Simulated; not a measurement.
# Symmetry-inequivalent k-points of an 8×8×8 mesh for rhombohedral (3R) MoS₂

A band-structure program needs to solve the eigenvalue problem at only one k-point of each set that symmetry relates, so the number of such sets largely fixes the cost of a run. We count them for a Γ-centred 8×8×8 mesh on the three-atom cell of 3R-MoS₂, space group R3m, first by a rough division and then exactly.

## Which k-points share their energies

We start from the one-electron equation $H\psi=E\psi$ in a non-magnetic crystal. Let $H$ be unchanged by the space-group operation $\mathbf r\to R\mathbf r+\mathbf t$, and let $\psi$ be a Bloch state, $\psi(\mathbf r+\mathbf T)=e^{i\mathbf k\cdot\mathbf T}\psi(\mathbf r)$ for every lattice vector $\mathbf T$. The transformed function $\psi'(\mathbf r)=\psi(R^{-1}(\mathbf r-\mathbf t))$ has the same energy, and

$$\psi'(\mathbf r+\mathbf T)=e^{i\mathbf k\cdot R^{-1}\mathbf T}\,\psi'(\mathbf r)=e^{i(R\mathbf k)\cdot\mathbf T}\,\psi'(\mathbf r).$$

It is therefore a Bloch state at $R\mathbf k$, and $E_n(R\mathbf k)=E_n(\mathbf k)$. The translation $\mathbf t$ has dropped out, so only the point group $P$ acts on $\mathbf k$.

Without spin–orbit coupling $H$ is real. Then $\psi^*$ has the same energy as $\psi$ and belongs to $-\mathbf k$, which gives $E_n(-\mathbf k)=E_n(\mathbf k)$. With spin–orbit coupling, time reversal also flips the spin, but the list of energies at $-\mathbf k$ is still that at $\mathbf k$.

The group acting on $\mathbf k$ is thus $P$ with inversion added, the Laue group $G$. Here $P$ holds the identity, two threefold rotations and three mirrors, but no inversion, so the order doubles. The new members are the inversion, two threefold rotoinversions and three twofold rotations, each of the last being a mirror followed by $\mathbf k\to-\mathbf k$.

## From images to a count

Points that differ by a reciprocal-lattice vector are the same point; we write $\equiv$ for this. A general point has $|G|$ distinct images and no point has more, so $N/|G|$ is a lower bound on the number of inequivalent points. Using it as an estimate treats every point as general.

For the exact count, let $G_{\mathbf k}$ be the set of operations with $R\mathbf k\equiv\mathbf k$. Each image of $\mathbf k$ is reached by exactly $|G_{\mathbf k}|$ operations, so $\mathbf k$ has $|G|/|G_{\mathbf k}|$ images. Counting the pairs $(R,\mathbf k)$ with $R\mathbf k\equiv\mathbf k$ in two ways gives

$$\sum_R F(R)=\sum_{\mathbf k}|G_{\mathbf k}|=|G|\sum_{\mathbf k}\frac{1}{\text{number of images of }\mathbf k}=|G|\,N_{irr},$$

because the members of each set of equivalent points together add 1 to the last sum. This is Burnside's lemma:

$$N_{irr}=\frac{1}{|G|}\sum_R F(R).$$

## Fixed points on a rhombohedral mesh

With $n$ divisions along each vector, the mesh is the reciprocal lattice shrunk by the factor $n$, whichever primitive basis is chosen. We take the three equivalent rhombohedral vectors and write $\mathbf k=(m_1\mathbf b_1+m_2\mathbf b_2+m_3\mathbf b_3)/n$, with integers $m_i$ counted modulo $n$. Rotations and mirrors of $P$ only permute the $m_i$. For even $n$:

- The identity fixes all $n^3$ points.
- A mirror exchanges two indices and requires $m_1\equiv m_2$, which leaves $n^2$ points.
- A threefold rotation requires $m_1\equiv m_2\equiv m_3$, which leaves $n$ points.
- Inversion requires $2m_i\equiv0$, so each $m_i$ is 0 or $n/2$, which leaves 8 points.
- A twofold rotation requires $m_1\equiv-m_2$ and $2m_3\equiv0$, which leaves $2n$ points.
- A threefold rotoinversion requires $m_1\equiv-m_2\equiv m_3\equiv-m_1$. All three indices are then 0 or all are $n/2$, which leaves 2 points.

The value $n/2$ marks points on the zone boundary that return to themselves only after a reciprocal-lattice vector is added. They are easily missed in a count by eye.

## The numbers for 8×8×8

| quantity | symbol | value | unit | origin |
| --- | --- | --- | --- | --- |
| divisions along reciprocal vector 1 | $n_1$ | 8 | – | setting of the run |
| divisions along reciprocal vector 2 | $n_2$ | 8 | – | setting of the run |
| divisions along reciprocal vector 3 | $n_3$ | 8 | – | setting of the run |
| order of the point group | $∣P∣$ | 6 | – | from the space group |
| order of the group acting on k (point group with k → −k added) | $∣G∣$ | 12 | – | from the space group |
| mesh points with k ≡ −k | $F(I)$ | 8 | – | 2 for each even division and 1 for each odd one, multiplied |

The full mesh holds

$$N=n_1n_2n_3=8\times8\times8=512$$

points, and the rough division gives

$$\frac{N}{|G|}=\frac{512}{12}=42.7.$$

Setting $n=8$ in the list above gives the fixed points of each kind of operation.

operations of G on this mesh, gathered by kind and by the number of mesh points that each leaves in place (from the rotation matrices in the basis of the cell: F counts the solutions of (Rᵀ − 1)k = integer vector on the mesh):

| kind of operation | number of operations | fixed points F of each | product |
| --- | --- | --- | --- |
| identity | 1 | 512 | 512 |
| mirror | 3 | 64 | 192 |
| twofold rotation | 3 | 16 | 48 |
| inversion | 1 | 8 | 8 |
| threefold rotation | 2 | 8 | 16 |
| threefold rotoinversion | 2 | 2 | 4 |

The last column adds up to $\sum_R F(R)=780$, and so

$$N_{irr}=\frac{780}{12}=65.$$

That this is a whole number is a useful check, since a wrong entry in the table will often leave a fraction. The mirrors alone add $192/12=16$ points to the rough estimate, by far the largest correction.

The saving against the full mesh, and its share of the ideal factor $|G|$, are

$$\frac{N}{N_{irr}}=\frac{512}{65}=7.88,\qquad \eta=\frac{7.88}{12}=0.66.$$

If time reversal is the only symmetry left, the lemma has two terms, the identity and the inversion:

$$N_{TR}=\frac{N+F(I)}{2}=\frac{512+8}{2}=260,$$

which is $260/65=4$ times the count for the full symmetry.

| quantity | estimate | reference | unit | estimate less reference |
| --- | --- | --- | --- | --- |
| irreducible k-points, against the number that the program reduced the mesh to | 65 | 65 (a) | – | 0 |
| rough estimate, against the same number | 42.7 | 65 (a) | – | −22.3 (−34 %) |

(a) Full calculation: unnamed code, DFT, PBE, plane-wave PAW, default files, scalar-relativistic, ground state.

## What the agreement shows

The reference is the number of points to which a density-functional program reduced the same mesh. The starting structure of that run came from the Crystallography Open Database. Both counts are exact results of the same symmetry, so they must be equal. The agreement confirms that the program used all six operations of the point group together with $\mathbf k\to-\mathbf k$, as a smaller group would have left more points. It says nothing about the accuracy of the computed energies, and neither the functional nor the lattice parameters enter.

The rough estimate is low because it gives too many images to points on mirror planes and axes, and to those zone-boundary points that an operation returns to themselves up to a reciprocal-lattice vector. The mirror term is smaller than the identity term by a factor of order $1/n$, so the shortfall fades only slowly as the mesh is refined.

## Using the count to plan a calculation

The cost of a ground-state run is close to proportional to $N_{irr}$. For a first guess at computer time, an error of a third is often bearable, and the rough division will do.

Sharing k-points among processor groups needs the exact number. With eight groups working on one point each at a time, 64 points would take eight rounds, but 65 take nine, with seven groups idle in the last. Five or thirteen groups divide the work evenly. Here an error of a single point matters.

The count must also belong to the structure actually run. In this cell all three atoms lie on threefold axes, so a relaxation that starts from R3m keeps the symmetry and the 65 points. A general strain, or an atom displaced in a general direction for a vibration calculation, leaves only time reversal and raises the count to 260. A budget based on the undistorted crystal would then be too small by a factor of four. The full 512 points are needed only if $\mathbf k\to-\mathbf k$ is lost as well, as can happen with magnetic order and spin–orbit coupling together.

Run time: 2.8 s on 4 threads of Arm Neoverse V1, shared host (SCF and bands, PBE, MoS2, 3 atoms, k-mesh 8×8×8, cutoff 420 eV).
